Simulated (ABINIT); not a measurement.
# A GW chain in ABINIT: AlPO4 (I-4), part 3 of 3

Wanted: ground state, empty states, screening and self-energy for AlPO4 (I-4).

ABINIT 10.8.3; LDA and many-body steps on it, plane waves. Known limits of the many-body steps: not at the basis limit.

So far. Step 3 (Bands along the symmetry lines): The gap is 5.674 eV, as in the run before at this level. Step 4 (Empty states on the mesh, 4×4×4 mesh, 382 bands): On this mesh the gap is 5.674 eV.

### Step 5. Screening, 4×4×4 mesh, 245 bands, screening to 157 eV

The RPA dielectric matrix is built and inverted for each q.

This step: RPA screening on LDA, plane waves, norm-conserving pseudopotentials.

run.abi

```
acell 3*1.0 Angstrom
rprim 
  -2.510356154100 2.510356154100 3.689080783300
  2.510356154100 -2.510356154100 3.689080783300
  2.510356154100 2.510356154100 -3.689080783300
ntypat 3
znucl 13 15 8
natom 6
typat 1 2 3 3 3 3
xred 
  0.000000000000 0.000000000000 0.000000000000
  0.750000000000 0.250000000000 0.500000000000
  0.961978630000 0.598111740000 0.824924340000
  0.862945710000 0.038021370000 0.636133110000
  0.773187400000 0.137054290000 0.175075660000
  0.401888260000 0.226812600000 0.363866890000
pp_dirpath "pseudos"
pseudos "Al.upf, P.upf, O.upf"
ecut 36
ngkpt 4 4 4
nshiftk 1
shiftk 0 0 0
kptopt 1
chksymbreak 0
istwfk *1
occopt 1
irdwfk 1
optdriver 3
nband 245
ecuteps 5.77
inclvkb 2
awtr 1
symchi 1
indata_prefix "in"
outdata_prefix "out"
tmpdata_prefix "tmp"
```

The run is started by

```console
$ OMP_NUM_THREADS=1 mpirun -n 8 abinit run.abi > log
```

Numbers of over 12 decimals in the logs are rounded to 6 here.

Log:

```text
.Version 10.8.3 of ABINIT. v10.8.2 released Aug 2026.

 Symmetries : space group I-4 (# 82); Bravais tI (body-center tetrag.)
[... echo of the input left out ...]
== DATASET  1 ==================================================================
-   mpi_nproc: 8, omp_nthreads: 1 (-1 if OMP is not activated)

--- !DatasetInfo
iteration_state: {dtset: 1, }
dimensions: {natom: 6, nkpt: 14, mband: 245, nsppol: 1, nspinor: 1, nspden: 1, mpw: 6498, }
cutoff_energies: {ecut:  36.0, pawecutdg:  -1.0, }
electrons: {nelect:   3.20000000E+01, charge:   0.00000000E+00, occopt:   1.00000000E+00, tsmear:   1.00000000E-02, }

 SCREENING: Calculation of the susceptibility and dielectric matrices

 Based on a program developped by R.W. Godby, V. Olevano, G. Onida, and L. Reining.
 Incorporated in ABINIT by V. Olevano, G.-M. Rignanese, and M. Torrent.
.Using double precision arithmetic ; gwpc =  8

[... cell and pseudopotentials left out ...]
--------------------------------------------------------------------------------

 ==== K-mesh for the wavefunctions ====
 Number of points in the irreducible wedge :    14
[... list of points left out ...]
 Together with  4 symmetry operations and time-reversal symmetry
 yields    64 points in the full Brillouin Zone.

 ==== Q-mesh for the screening function ====
 Number of points in the irreducible wedge :    14
[... list of points left out ...]
 Together with  4 symmetry operations and time-reversal symmetry
 yields    64 points in the full Brillouin Zone.

 setmesh: FFT mesh size selected  =    45x   45x   45
          total number of points  =        91125

 vcoul_init : cutoff-mode = AUXILIARY_FUNCTION
 q-points for optical limit:   1
     1)      0.000010    0.000020    0.000030

- screening: taking advantage of time-reversal symmetry
- Maximum band index for partially occupied states nbvw = 16
- Remaining bands to be divided among processors   nbcw = 229
- Number of bands treated by each node ~28

 Number of electrons calculated from density =   32.0000; Expected =   32.0000
 average of density, n =  0.050992
 r_s =    1.6729
 omega_plasma =   21.7825 [eV]

 calculating chi0 at frequencies [eV] :
  1    0.000000E+00    0.000000E+00
  2    0.000000E+00    2.178251E+01

--------------------------------------------------------------------------------
  q-point number  1        q = ( 0.000000, 0.000000, 0.000000) [r.l.u.]
--------------------------------------------------------------------------------
[... chi0 elements left out ...]
 For q-point:  0.000010 0.000020 0.000030
  dielectric constant =   2.0705
  dielectric constant without local fields =   2.3001

  Average fulfillment of the sum rule on Im[epsilon] for q-point    1 :     77.02  [%]
[... wings left out ...]
  q-point number  2        q = ( 0.250000, 0.000000, 0.000000) [r.l.u.]
--------------------------------------------------------------------------------
[... chi0 elements left out ...]
  Average fulfillment of the sum rule on Im[epsilon] for q-point    2 :     83.66  [%]

 [... 12 further q-points ...]
```

It took 8.7 min on 8 MPI ranks of Arm Neoverse V2, shared host; peak memory 8.3 GiB; 69 min of CPU time.

This step gave:

```yaml
eps_infinity_with_local_fields_on_this_mesh_along_the_program_s_q_direction: 2.071
the_same_without_local_fields: 2.300
plasma_frequency: 21.78 eV
plane_waves_in_the_screening_matrix: 411
```

Local fields lower ε∞ by 10 %.

### Step 6. Self-energy, 4×4×4 mesh, 245 bands, screening to 157 eV

The self-energy is evaluated for the states that the input lists, and the levels follow from it, in one-shot runs by the linearised quasiparticle equation.

This step: G0W0 on LDA, plane waves, norm-conserving pseudopotentials.

run.abi, as its differences from that of step 5:

```diff
@@ -27,8 +27,21 @@
 irdwfk 1
-optdriver 3
+optdriver 4
 nband 245
+gwcalctyp 0
+ecutsigx 36
+symsigma 1
+nkptgw 4
+kptgw 
+  0.0000000000 0.0000000000 0.0000000000
+  0.5000000000 0.0000000000 0.0000000000
+  0.5000000000 0.5000000000 0.0000000000
+  0.5000000000 0.5000000000 0.5000000000
+bdgw 
+  15 18
+  15 18
+  15 18
+  15 18
 ecuteps 5.77
-inclvkb 2
-awtr 1
-symchi 1
+irdscr 1
+ppmodel 1
 indata_prefix "in"
```

Log:

```text
.Version 10.8.3 of ABINIT. v10.8.2 released Aug 2026.

 Symmetries : space group I-4 (# 82); Bravais tI (body-center tetrag.)
[... echo of the input left out ...]
== DATASET  1 ==================================================================
-   mpi_nproc: 8, omp_nthreads: 1 (-1 if OMP is not activated)

--- !DatasetInfo
iteration_state: {dtset: 1, }
dimensions: {natom: 6, nkpt: 14, mband: 245, nsppol: 1, nspinor: 1, nspden: 1, mpw: 6498, }
cutoff_energies: {ecut:  36.0, pawecutdg:  -1.0, }
electrons: {nelect:   3.20000000E+01, charge:   0.00000000E+00, occopt:   1.00000000E+00, tsmear:   1.00000000E-02, }

 SIGMA: Calculation of the GW corrections

 Based on a program developped by R.W. Godby, V. Olevano, G. Onida, and L. Reining.
 Incorporated in ABINIT by V. Olevano, G.-M. Rignanese, and M. Torrent.
.Using double precision arithmetic ; gwpc =  8

[... cell and pseudopotentials left out ...]
--------------------------------------------------------------------------------

 ==== K-mesh for the wavefunctions ====
 Number of points in the irreducible wedge :    14
[... list of points left out ...]
 Together with  4 symmetry operations and time-reversal symmetry
 yields    64 points in the full Brillouin Zone.

 ==== Q-mesh for screening function ====
 Number of points in the irreducible wedge :    14
[... list of points left out ...]
 Together with  4 symmetry operations and time-reversal symmetry
 yields    64 points in the full Brillouin Zone.

 vcoul_init : cutoff-mode = AUXILIARY_FUNCTION
 q-points for optical limit:   1
     1)      0.000010    0.000020    0.000030
 setmesh: FFT mesh size selected  =    72x   72x   72
          total number of points  =       373248

 Number of electrons calculated from density =   32.0000; Expected =   32.0000
 average of density, n =  0.050992
 r_s =    1.6729
 omega_plasma =   21.7825 [eV]

 === KS Band Gaps ===
  >>>> For spin  1
   Minimum direct gap =   5.6741 [eV], located at k-point      :   0.0000  0.0000  0.0000
   Fundamental gap    =   5.6741 [eV], Top of valence bands at :   0.0000  0.0000  0.0000
                                       Bottom of conduction at :   0.0000  0.0000  0.0000
 SIGMA fundamental parameters:
 PLASMON POLE MODEL  1
 number of plane-waves for SigmaX                 6447
 number of plane-waves for SigmaC and W            411
 number of plane-waves for wavefunctions          6447
 number of bands                                   245
 number of independent spin polarizations            1
 number of spinorial components                      1
 number of k-points in IBZ                          14
 number of q-points in IBZ                          14
 number of symmetry operations                       4
 number of k-points in BZ                           64
 number of q-points in BZ                           64
 number of frequencies for dSigma/dE                 9
 frequency step for dSigma/dE [eV]                0.25
 number of omega for Sigma on real axis              0
 max omega for Sigma on real axis  [eV]           0.00
 zcut for avoiding poles [eV]                     0.10

 EPSILON^-1 parameters (SCR file):
 dimension of the eps^-1 matrix on file            411
 dimension of the eps^-1 matrix used               411
 number of plane-waves for wavefunctions          6447
 number of bands                                   245
 number of q-points in IBZ                          14
 number of frequencies                               2
 number of real frequencies                          1
 number of imag frequencies                          1

 matrix elements of self-energy operator (all in [eV])

 Perturbative Calculation

--- !SelfEnergy_ee
iteration_state: {dtset: 1, }
kpoint     : [   0.000,    0.000,    0.000, ]
spin       : 1
KS_gap     :    5.674
QP_gap     :    8.942
Delta_QP_KS:    3.268
data: !SigmaeeData |
     Band     E0 <VxcDFT>   SigX SigC(E0)      Z dSigC/dE  Sig(E)    E-E0       E
       15  -1.274 -19.565 -25.568   3.706   0.814  -0.228 -21.435  -1.870  -3.144
       16  -1.274 -19.565 -25.568   3.706   0.814  -0.228 -21.435  -1.870  -3.144
       17   4.400  -9.390  -5.053  -2.748   0.880  -0.137  -7.992   1.398   5.798
       18   7.372 -10.449  -4.984  -3.364   0.868  -0.153  -8.626   1.823   9.194

--- !SelfEnergy_ee
iteration_state: {dtset: 1, }
kpoint     : [   0.500,    0.000,    0.000, ]
spin       : 1
KS_gap     :    8.042
QP_gap     :   11.647
Delta_QP_KS:    3.605
data: !SigmaeeData |
     Band     E0 <VxcDFT>   SigX SigC(E0)      Z dSigC/dE  Sig(E)    E-E0       E
       15  -1.649 -19.357 -25.427   3.719   0.814  -0.229 -21.270  -1.913  -3.563
       16  -1.394 -19.393 -25.411   3.699   0.814  -0.228 -21.282  -1.888  -3.282
       17   6.648 -11.079  -5.929  -3.171   0.867  -0.153  -9.363   1.717   8.365
       18   7.178  -9.008  -4.630  -2.659   0.878  -0.139  -7.499   1.508   8.686

--- !SelfEnergy_ee
iteration_state: {dtset: 1, }
kpoint     : [   0.500,    0.500,    0.000, ]
spin       : 1
KS_gap     :    8.735
QP_gap     :   12.161
Delta_QP_KS:    3.426
data: !SigmaeeData |
     Band     E0 <VxcDFT>   SigX SigC(E0)      Z dSigC/dE  Sig(E)    E-E0       E
       15  -1.573 -19.458 -25.507   3.714   0.814  -0.229 -21.357  -1.899  -3.472
       16  -1.561 -19.594 -25.647   3.729   0.814  -0.229 -21.485  -1.892  -3.452
       17   7.174  -9.131  -4.525  -2.856   0.877  -0.140  -7.597   1.535   8.709
       18   7.768 -11.700  -6.556  -3.016   0.861  -0.161  -9.867   1.833   9.601

--- !SelfEnergy_ee
iteration_state: {dtset: 1, }
kpoint     : [   0.500,    0.500,    0.500, ]
spin       : 1
KS_gap     :    8.590
QP_gap     :   12.055
Delta_QP_KS:    3.465
data: !SigmaeeData |
     Band     E0 <VxcDFT>   SigX SigC(E0)      Z dSigC/dE  Sig(E)    E-E0       E
       15  -1.548 -19.427 -25.456   3.705   0.814  -0.229 -21.318  -1.891  -3.439
       16  -1.548 -19.427 -25.456   3.705   0.814  -0.229 -21.318  -1.891  -3.439
       17   7.042  -9.409  -4.792  -2.821   0.876  -0.142  -7.836   1.573   8.616
       18   7.549 -11.509  -6.548  -2.875   0.863  -0.159  -9.709   1.800   9.350

== END DATASET(S) ==============================================================
================================================================================

 -outvars: echo values of variables after computation  --------
           etotal      0.0000000000E+00
            nband         245
             nkpt          14
          spgroup          82
 [... the other variables as echoed above ...]

 Calculation completed.
```

Elapsed: 85 s, on 8 MPI ranks; peak memory 7.2 GiB.

This step gave:

* G0W0 gap on the mesh: 8.942 eV
* starting gap on the mesh: 5.674 eV
* k of the valence top: 0, 0, 0
* k of the conduction bottom: 0, 0, 0
* Z at the valence top: 0.814
* Z at the conduction bottom: 0.88
* least direct G0W0 gap on the computed points: 8.942 eV

The gap on the mesh goes from 5.67 eV to 8.94 eV, a correction of +3.27 eV.

Limits: finite bands, cutoff and mesh. v1 is the top filled band, c1 the lowest empty one. Levels before and after the correction, in eV, zero at the valence-band top of each column:

|  | conduction bottom | valence top |
| --- | --- | --- |
| Kohn-Sham | 5.67 | 0.00 |
| G0W0 | 8.94 | 0.00 |

|  | level | energy (eV) |
| --- | --- | --- |
| Kohn-Sham | Γ v2-v1 | 0.000 |
| Kohn-Sham | Γ c1 | 5.674 |
| Kohn-Sham | Γ c2 | 8.646 |
| G0W0 | Γ v2-v1 | 0.000 |
| G0W0 | Γ c1 | 8.942 |
| G0W0 | Γ c2 | 12.338 |

### Step 7. Where the time went

Times are wall times on 8 MPI ranks of Arm Neoverse V2, shared host, good to a factor of about two.

| step | time | share | memory (GiB) |
| --- | --- | --- | --- |
| ground state | 39 s | 4 % | 0.81 |
| bands along the symmetry lines | 33 s | 3 % | 0.78 |
| empty states on the mesh | 4.5 min | 28 % | 1.2 |
| screening | 8.7 min | 55 % | 8.3 |
| self-energy | 85 s | 9 % | 7.2 |

### Step 8. Results

```yaml
lda_gap: 5.67 eV, direct
g0w0_gap_on_the_mesh: 8.94 eV
gw_settings: 4×4×4 mesh, 245 bands, screening to 157 eV, Godby-Needs plasmon pole
known_limits: not at the basis limit
```

In words: G0W0 moves the gap on the mesh from 5.67 eV to 8.94 eV (+3.27 eV), with Z of 0.81 and 0.88 at the edges. Local fields lower the RPA ε∞ on this mesh from 2.30 to 2.07. The dearest step here is «screening». Bands and cutoff are finite, so the gap is not at the basis limit. The miss can reach some tenths of an eV and take either sign; the mesh is an error of its own.

[Paths, hosts, dates, memory and timing lines, banners, echoed tables and standing remarks are left out of the program output.]

[Logs are printed without paths, hosts, clocks, repeated set-up lines and the standing remarks that a program may print on its own settings, such as how far it seeks lower states.]

[Runs of the session that timed out or met a known fault of the program may be left out.]

[Hosts, paths, dates, database ids (printed as entryN), source tags and the programs' standing remarks are cut or masked in the printed files.]

[G0W0 gaps are taken among the corrected bands and points alone; a level outside them can change the order at an edge.]

[Where the unnamed code stands beside ABINIT at settings called matched, ABINIT's density can come from a denser mesh and the files from another edition; pairs whose starting gaps differed by over 0.03 eV were left out, so agreement reads better than it is.]
